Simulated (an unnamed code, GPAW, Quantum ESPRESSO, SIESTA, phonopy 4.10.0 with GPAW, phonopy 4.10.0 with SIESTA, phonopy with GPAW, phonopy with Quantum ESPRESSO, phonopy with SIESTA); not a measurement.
# B2W (P6/mmm): zone-centre modes from displaced atoms, part 2 of 2

Wanted: relaxed cell and Γ modes of B2W (P6/mmm), from more than one program.

Quantum ESPRESSO 7.5; DFT LDA, plane waves, GBRV ultrasoft pseudopotentials (first level; the others are named where they enter).

So far, highest optical zone-centre mode (no LO-TO term) (cm⁻¹): step 5 (force constants by phonopy, Quantum ESPRESSO LDA (own cell)) 882.

**8. From forces to phonons, GPAW LDA (own cell)**

Level of this step: DFT LDA, scalar-relativistic, plane waves, GPAW PAW setups (phonopy 4.10.0 with GPAW).

File phonons.py:

```python
import numpy as np
import phonopy

ph = phonopy.load('phonopy_disp.yaml', produce_fc=False, is_nac=False)
f = np.load('forces.npy')
ph.forces = f - f.mean(axis=1, keepdims=True)
ph.produce_force_constants()
ph.symmetrize_force_constants()
ph.run_qpoints([[0, 0, 0]])
print('THz', np.round(ph.qpoints.frequencies[0], 3))
ph.set_irreps([0, 0, 0], degeneracy_tolerance=0.05)
ph.show_irreps()
```

On the command line:

```sh
python phonons.py
```

The program printed:

```text
THz [ 0.     0.     0.     6.824  6.824 13.287 15.714 26.175 26.175]

-------------------------------
  Irreducible representations
-------------------------------
q-point: [0. 0. 0.]
Point group: 6/mmm
Point group at q-point: 6/mmm

Original rotation matrices:

     1         2         3         4         5         6
 --------  --------  --------  --------  --------  --------
  1  0  0  -1  0  0   1 -1  0  -1  1  0   0 -1  0   0  1  0
  0  1  0   0 -1  0   1  0  0  -1  0  0   1 -1  0  -1  1  0
  0  0  1   0  0 -1   0  0  1   0  0 -1   0  0  1   0  0 -1

     7         8         9        10        11        12
 --------  --------  --------  --------  --------  --------
 -1  0  0   1  0  0  -1  1  0   1 -1  0   0  1  0   0 -1  0
  0 -1  0   0  1  0  -1  0  0   1  0  0  -1  1  0   1 -1  0
  0  0  1   0  0 -1   0  0  1   0  0 -1   0  0  1   0  0 -1

    13        14        15        16        17        18
 --------  --------  --------  --------  --------  --------
  0 -1  0   0  1  0  -1  0  0   1  0  0  -1  1  0   1 -1  0
 -1  0  0   1  0  0  -1  1  0   1 -1  0   0  1  0   0 -1  0
  0  0 -1   0  0  1   0  0 -1   0  0  1   0  0 -1   0  0  1

    19        20        21        22        23        24
 --------  --------  --------  --------  --------  --------
  0  1  0   0 -1  0   1  0  0  -1  0  0   1 -1  0  -1  1  0
  1  0  0  -1  0  0   1 -1  0  -1  1  0   0 -1  0   0  1  0
  0  0 -1   0  0  1   0  0 -1   0  0  1   0  0 -1   0  0  1

Transformation matrix:

 1.000 -0.000  0.000
 0.000  1.000  0.000
 0.000  0.000  1.000

Rotation matrices after transformation matrix:

     E         i        C6        S3        C3        S6
 --------  --------  --------  --------  --------  --------
  1  0  0  -1  0  0   1 -1  0  -1  1  0   0 -1  0   0  1  0
  0  1  0   0 -1  0   1  0  0  -1  0  0   1 -1  0  -1  1  0
  0  0  1   0  0 -1   0  0  1   0  0 -1   0  0  1   0  0 -1

    C2        sgh       C3        S6        C6        S3
 --------  --------  --------  --------  --------  --------
 -1  0  0   1  0  0  -1  1  0   1 -1  0   0  1  0   0 -1  0
  0 -1  0   0  1  0  -1  0  0   1  0  0  -1  1  0   1 -1  0
  0  0  1   0  0 -1   0  0  1   0  0 -1   0  0  1   0  0 -1

   C2''       sgv       C2'       sgd      C2''       sgv
 --------  --------  --------  --------  --------  --------
  0 -1  0   0  1  0  -1  0  0   1  0  0  -1  1  0   1 -1  0
 -1  0  0   1  0  0  -1  1  0   1 -1  0   0  1  0   0 -1  0
  0  0 -1   0  0  1   0  0 -1   0  0  1   0  0 -1   0  0  1

    C2'       sgd      C2''       sgv       C2'       sgd
 --------  --------  --------  --------  --------  --------
  0  1  0   0 -1  0   1  0  0  -1  0  0   1 -1  0  -1  1  0
  1  0  0  -1  0  0   1 -1  0  -1  1  0   0 -1  0   0  1  0
  0  0 -1   0  0  1   0  0 -1   0  0  1   0  0 -1   0  0  1

Character table:

  1 (  -0.000): Not found. Try adjusting tolerance value in IRREPS.
    ( 3,   0.0) ( 3, 180.0) ( 2,   0.0) ( 2, 180.0) ( 0,   0.0) ( 0,   0.0)
    ( 1, 180.0) ( 1,   0.0) ( 0,   0.0) ( 0,   0.0) ( 2,   0.0) ( 2, 180.0)
    ( 1, 180.0) ( 1,   0.0) ( 1, 180.0) ( 1,   0.0) ( 1, 180.0) ( 1,   0.0)
    ( 1, 180.0) ( 1,   0.0) ( 1, 180.0) ( 1,   0.0) ( 1, 180.0) ( 1,   0.0)

  4 (   6.824): E1u
    ( 2,   0.0) ( 2, 180.0) ( 1,   0.0) ( 1, 180.0) ( 1, 180.0) ( 1,   0.0)
    ( 2, 180.0) ( 2,   0.0) ( 1, 180.0) ( 1,   0.0) ( 1,   0.0) ( 1, 180.0)
    ( 0,   0.0) ( 0,   0.0) ( 0,   0.0) ( 0,   0.0) ( 0,   0.0) ( 0,   0.0)
    ( 0,   0.0) ( 0,   0.0) ( 0,   0.0) ( 0,   0.0) ( 0,   0.0) ( 0,   0.0)

  6 (  13.287): A2u
    ( 1,   0.0) ( 1, 180.0) ( 1,   0.0) ( 1, 180.0) ( 1,   0.0) ( 1, 180.0)
    ( 1,   0.0) ( 1, 180.0) ( 1,   0.0) ( 1, 180.0) ( 1,   0.0) ( 1, 180.0)
    ( 1, 180.0) ( 1,   0.0) ( 1, 180.0) ( 1,   0.0) ( 1, 180.0) ( 1,   0.0)
    ( 1, 180.0) ( 1,   0.0) ( 1, 180.0) ( 1,   0.0) ( 1, 180.0) ( 1,   0.0)

  7 (  15.714): B1g
    ( 1,   0.0) ( 1,   0.0) ( 1, 180.0) ( 1, 180.0) ( 1,   0.0) ( 1,   0.0)
    ( 1, 180.0) ( 1, 180.0) ( 1,   0.0) ( 1,   0.0) ( 1, 180.0) ( 1, 180.0)
    ( 1, 180.0) ( 1, 180.0) ( 1,   0.0) ( 1,   0.0) ( 1, 180.0) ( 1, 180.0)
    ( 1,   0.0) ( 1,   0.0) ( 1, 180.0) ( 1, 180.0) ( 1,   0.0) ( 1,   0.0)

  8 (  26.175): E2g
    ( 2,   0.0) ( 2,   0.0) ( 1, 180.0) ( 1, 180.0) ( 1, 180.0) ( 1, 180.0)
    ( 2,   0.0) ( 2,   0.0) ( 1, 180.0) ( 1, 180.0) ( 1, 180.0) ( 1, 180.0)
    ( 0,   0.0) ( 0,   0.0) ( 0,   0.0) ( 0,   0.0) ( 0,   0.0) ( 0,   0.0)
    ( 0,   0.0) ( 0,   0.0) ( 0,   0.0) ( 0,   0.0) ( 0,   0.0) ( 0,   0.0)
```

Worked out from the results:

* highest optical zone-centre mode (no LO-TO term): 873.1 cm⁻¹
* lowest optical zone-centre mode: 227.6 cm⁻¹

No LO-TO term; unit eigenvectors of the mass-weighted matrix. Modes at Γ, with each element's share of the kinetic energy:

| mode | frequency (cm⁻¹) | B % | W % |
| --- | --- | --- | --- |
| 1 | 0.0 | 11 | 89 |
| 2 | 0.0 | 11 | 89 |
| 3 | 0.0 | 11 | 89 |
| 4 | 227.6 | 89 | 11 |
| 5 | 227.6 | 89 | 11 |
| 6 | 443.2 | 89 | 11 |
| 7 | 524.1 | 100 | 0 |
| 8 | 873.1 | 100 | 0 |
| 9 | 873.1 | 100 | 0 |

The highest optical mode goes from 882 cm⁻¹ in the first level to 873 cm⁻¹, in a cell 0.6 % smaller.

**9. Side by side: Quantum ESPRESSO LDA GBRV ultrasoft 40 (own cell) and GPAW LDA 650 (own cell)**

Modes are matched by rank at each shared wavevector, so modes of unlike symmetry can be paired where their order differs.

Numbers from this step:

- root-mean-square difference: 6.65 cm⁻¹
- largest difference: 8.6 cm⁻¹

Mode numbers are those of the first run; the acoustic modes at Γ are left out. Frequencies side by side, by row:

| q (reciprocal lattice) | mode | Quantum ESPRESSO LDA GBRV ultrasoft 40 (own cell) (cm⁻¹) | GPAW LDA 650 (own cell) (cm⁻¹) |
| --- | --- | --- | --- |
| 0 0 0 | 4 | 235 | 227.6 |
| 0 0 0 | 5 | 235 | 227.6 |
| 0 0 0 | 6 | 443.7 | 443.2 |
| 0 0 0 | 7 | 521.4 | 524.1 |
| 0 0 0 | 8 | 881.7 | 873.1 |
| 0 0 0 | 9 | 881.7 | 873.1 |

The largest difference on the solved modes is 8.6 cm⁻¹, 0.98 % of the first level's highest frequency, between 882 and 873 cm⁻¹ as paired by rank.

**10. Displaced cells, GPAW LDA dzp**

Atomic orbitals (dzp) on a grid make a smaller and less complete basis than plane waves.

This step: DFT LDA, scalar-relativistic, numerical atomic orbitals (dzp), GPAW PAW setups (GPAW 26.7.0).

File forces.py:

```python
import os
import numpy as np
from ase.io import read, write
from gpaw import GPAW, FermiDirac
from glob import glob
from ase.parallel import parprint, world

def calculator(label):
    return GPAW(mode='lcao', basis='dzp', h=0.14, xc='LDA', kpts={'size': (18, 18, 12), 'gamma': True},
                occupations=FermiDirac(0.1), convergence={'density': 1e-7}, maxiter=200, txt=label + '.txt')

forces = []
for name in sorted(glob('POSCAR-*')):
    atoms = read(name, format='vasp')
    atoms.calc = calculator(name.replace('POSCAR', 'disp'))
    forces.append(atoms.get_forces())
    parprint(name, 'energy', round(atoms.get_potential_energy(), 6), 'eV  largest force', round(float(abs(forces[-1]).max()), 5), 'eV/A', flush=True)
if world.rank == 0:
    np.save('forces.npy', np.array(forces))
```

File POSCAR:

```
B  W 
 1.0000000000000000
     2.9910826982563159    0.0000000000000000    0.0000000000000000
    -1.4955413741281587    2.5903535870763181    0.0000000000000000
     0.0000000000000000    0.0000000000000000    3.3087524999999989
 B   W  
   2   1
Direct
  0.3333333333333333  0.6666666666666666  0.5000000000000000
  0.6666666666666666  0.3333333333333333  0.5000000000000000
  0.0000000000000000  0.0000000000000000  0.0000000000000000
```

File displace.py:

```python
import phonopy
from phonopy.interface.calculator import read_crystal_structure, write_supercells_with_displacements

cell, info = read_crystal_structure('POSCAR', interface_mode='vasp')
ph = phonopy.Phonopy(cell, supercell_matrix=[1, 1, 1], primitive_matrix='P')
ph.generate_displacements(distance=0.02)
write_supercells_with_displacements('vasp', ph.supercell, ph.supercells_with_displacements)
ph.save('phonopy_disp.yaml')
print(len(ph.supercells_with_displacements), 'displaced supercells of', len(ph.supercell), 'atoms')
```

On the command line:

```sh
python displace.py
mpirun -n 4 gpaw python forces.py
```

The program printed:

```text

```

The run was cut off at its time limit.

The time allotted to this level ran out, so this level gives no phonons.

**11. Forces on displaced atoms, SIESTA LDA DZP**

Strictly confined atomic orbitals (DZP) keep the basis small; forces then carry an error of the basis and a ripple from the real-space grid.

This step: DFT LDA, numerical atomic orbitals (DZP), PseudoDojo norm-conserving pseudopotentials converted to PSML (SIESTA 5.4.2).

File forces.py:

```python
import os
import numpy as np
from ase.io import read, write
from ase.units import Rydberg
from ase.calculators.siesta import Siesta
from ase.calculators.siesta.parameters import Species
from glob import glob

def calculator(label):
    return Siesta(label='siesta', directory=label, command='mpirun -n 4 siesta < PREFIX.fdf > PREFIX.out', xc='PW92', basis_set='DZP',
                  energy_shift=0.002 * Rydberg, mesh_cutoff=800 * Rydberg, spin='non-polarized', pseudo_path=os.path.abspath('pseudo'), symlink_pseudos=True,
                  species=[Species(symbol=e, basis_set='DZP', pseudopotential=e + '.psml') for e in ['B', 'W']],
                  fdf_arguments={'kgrid.MonkhorstPack': ['18 0 0 0.0', '0 18 0 0.0', '0 0 12 0.0'], 'SCF.DM.Tolerance': 1e-6, 'MaxSCFIterations': 200, 'SCF.MustConverge': True,
                                 'ElectronicTemperature': '0.1 eV', 'SCF.Mixer.Weight': 0.2, 'SCF.Mixer.History': 8, 'Diag.ParallelOverK': True,
                                 'Grid.CellSampling': ['0.5 0.5 0.0', '0.5 0.0 0.5', '0.0 0.5 0.5']})

forces = []
for name in sorted(glob('POSCAR-*')):
    atoms = read(name, format='vasp')
    atoms.calc = calculator(name.replace('POSCAR', 'disp'))
    forces.append(atoms.get_forces())
    print(name, 'energy', round(atoms.get_potential_energy(), 6), 'eV  largest force', round(float(abs(forces[-1]).max()), 5), 'eV/A', flush=True)
np.save('forces.npy', np.array(forces))
```

POSCAR is that of step 10.

displace.py is that of step 10.

On the command line:

```sh
python displace.py
python forces.py
```

The program printed:

```text
POSCAR-001 energy -2226.655729 eV  largest force 0.2286 eV/A
POSCAR-002 energy -2226.656243 eV  largest force 0.21277 eV/A
```

Worked out from the results:

```yaml
net_force_left_over_by_displaced_cell: 9.00e-5, 9.00e-5 eV/Å
```

The largest force components lie between 0.21 and 0.23 eV/Å.

**12. Force constants by phonopy, SIESTA LDA DZP**

phonons.py is that of step 8.

On the command line:

```sh
python phonons.py
```

The program printed:

```text
THz [-0.     0.     0.     6.847  6.847 13.459 15.003 26.996 26.996]

-------------------------------
  Irreducible representations
-------------------------------
q-point: [0. 0. 0.]
Point group: 6/mmm
Point group at q-point: 6/mmm

Original rotation matrices:

     1         2         3         4         5         6
 --------  --------  --------  --------  --------  --------
  1  0  0  -1  0  0   1 -1  0  -1  1  0   0 -1  0   0  1  0
  0  1  0   0 -1  0   1  0  0  -1  0  0   1 -1  0  -1  1  0
  0  0  1   0  0 -1   0  0  1   0  0 -1   0  0  1   0  0 -1

     7         8         9        10        11        12
 --------  --------  --------  --------  --------  --------
[...]
13        14        15        16        17        18
 --------  --------  --------  --------  --------  --------
[...]
19        20        21        22        23        24
[...]
Transformation matrix:

 1.000  0.000  0.000
 0.000  1.000  0.000
 0.000  0.000  1.000

Rotation matrices after transformation matrix:

     E         i        C6        S3        C3        S6
[...]
C2        sgh       C3        S6        C6        S3
[...]
C2''       sgv       C2'       sgd      C2''       sgv
 --------  --------  --------  --------  --------  --------
[...]
C2'       sgd      C2''       sgv       C2'       sgd
 --------  --------  --------  --------  --------  --------
[...]
1  0  0  -1  0  0   1 -1  0  -1  1  0   0 -1  0   0  1  0
  0  0 -1   0  0  1   0  0 -1   0  0  1   0  0 -1   0  0  1

Character table:

  1 (  -0.000): Not found. Try adjusting tolerance value in IRREPS.
    ( 3,   0.0) ( 3, 180.0) ( 2,   0.0) ( 2, 180.0) ( 0,   0.0) ( 0,   0.0)
    ( 1, 180.0) ( 1,   0.0) ( 0,   0.0) ( 0,   0.0) ( 2,   0.0) ( 2, 180.0)
    ( 1, 180.0) ( 1,   0.0) ( 1, 180.0) ( 1,   0.0) ( 1, 180.0) ( 1,   0.0)
[...]
4 (   6.847): E1u
[...]
6 (  13.459): A2u
[...]
7 (  15.003): B1g
[...]
8 (  26.996): E2g
[...]
( 0,   0.0) ( 0,   0.0) ( 0,   0.0) ( 0,   0.0) ( 0,   0.0) ( 0,   0.0)
    ( 0,   0.0) ( 0,   0.0) ( 0,   0.0) ( 0,   0.0) ( 0,   0.0) ( 0,   0.0)
```

Numbers from this step:

- highest optical zone-centre mode (no LO-TO term): 900.5 cm⁻¹
- lowest optical zone-centre mode: 228.4 cm⁻¹

No LO-TO term; unit eigenvectors of the mass-weighted matrix. The modes at Γ (shares of kinetic energy by element, %):

| mode | frequency (cm⁻¹) | B % | W % |
| --- | --- | --- | --- |
| 1 | 0.0 | 11 | 89 |
| 2 | 0.0 | 11 | 89 |
| 3 | 0.0 | 11 | 89 |
| 4 | 228.4 | 89 | 11 |
| 5 | 228.4 | 89 | 11 |
| 6 | 448.9 | 89 | 11 |
| 7 | 500.4 | 100 | 0 |
| 8 | 900.5 | 100 | 0 |
| 9 | 900.5 | 100 | 0 |

The highest optical mode goes from 882 cm⁻¹ in the first level to 900 cm⁻¹ in the same cell.

**13. Side by side: Quantum ESPRESSO LDA GBRV ultrasoft 40 (own cell) and SIESTA LDA DZP**

Modes are paired by rank here, not by symmetry.

Worked out from the results:

* root-mean-square difference: 14.5 cm⁻¹
* largest difference: 20.94 cm⁻¹

Mode numbers are those of the first run; the acoustic modes at Γ are left out. Frequencies side by side, by row:

| q (reciprocal lattice) | mode | Quantum ESPRESSO LDA GBRV ultrasoft 40 (own cell) (cm⁻¹) | SIESTA LDA DZP (cm⁻¹) |
| --- | --- | --- | --- |
| 0 0 0 | 4 | 235 | 228.4 |
| 0 0 0 | 5 | 235 | 228.4 |
| 0 0 0 | 6 | 443.7 | 448.9 |
| 0 0 0 | 7 | 521.4 | 500.4 |
| 0 0 0 | 8 | 881.7 | 900.5 |
| 0 0 0 | 9 | 881.7 | 900.5 |

The largest difference on the solved modes is 20.9 cm⁻¹, 2.4 % of the first level's highest frequency, between 521 and 500 cm⁻¹ as paired by rank.

**14. The ladder**

Results are set side by side.

Optical modes at the zone centre, no LO-TO term. Levels:

| level | volume (Å³/atom) | highest (cm⁻¹) | median (cm⁻¹) | lowest optical (cm⁻¹) | imaginary modes |
| --- | --- | --- | --- | --- | --- |
| Quantum ESPRESSO LDA GBRV ultrasoft 40 (own cell) | 8.545 | 881.7 | 482.5 | 235 | 0 |
| GPAW LDA 650 (own cell) | 8.492 | 873.1 | 483.7 | 227.6 | 0 |
| SIESTA LDA DZP | 8.545 | 900.5 | 474.7 | 228.4 | 0 |

The highest mode spans 873.1 to 900.5 cm⁻¹ over the rows.

**15. Outcome**

```json
{"space group after relaxation": "P6/mmm", "highest and lowest optical mode, Quantum ESPRESSO LDA GBRV ultrasoft 40 (own cell)": "882 and 235 cm⁻¹", "highest and lowest optical mode, GPAW LDA 650 (own cell)": "873 and 228 cm⁻¹", "highest and lowest optical mode, SIESTA LDA DZP": "900 and 228 cm⁻¹", "highest optical zone-centre mode (no LO-TO term) (first level)": "881.7 cm⁻¹"}
```

In words: With Quantum ESPRESSO LDA the optical modes of B2W at the zone centre run from 235 to 882 cm⁻¹, so it is stable at Γ. In the first level's cell, SIESTA LDA DZP misses Quantum ESPRESSO LDA GBRV ultrasoft 40 by 1.6 % of its highest frequency (root mean square). Each in its own relaxed cell, GPAW LDA 650 misses Quantum ESPRESSO LDA GBRV ultrasoft 40 by 0.75 % of its highest frequency (root mean square). GPAW LDA 650 (own cell) and SIESTA LDA DZP stand 2.1 % apart by the same measure. The levels ran on unlike k meshes (18×18×12 and 18×18×14), which enters the differences in a metal. Where modes are paired by rank, a crossing of modes can hide larger changes than these shares show. No phonons were obtained from GPAW LDA dzp. No row of the table has an imaginary mode at the zone centre; other wavevectors were not solved. These are harmonic frequencies at zero temperature: anharmonic shifts and linewidths and thermal expansion are left out. Spin-orbit coupling is left out, which can matter for the heavy elements here. In a metal the frequencies hang on the k mesh and the smearing, most of all near Kohn anomalies. The unnamed code's run uses PAW files made for PBE under another functional. The electrons are smeared by 0.1 eV in the forces, which acts like an electron temperature; in a metal or semimetal, modes can move by several per cent with it and with the k mesh.

[Host names and launcher messages were left out of these logs when they were recorded.]

[Logs are printed without paths, hosts, clocks, repeated set-up lines and the standing remarks that a program may print on its own settings, such as how far it seeks lower states.]

[Hosts, paths, dates, database ids (printed as entryN), source tags and the programs' standing remarks are cut or masked in the printed files.]
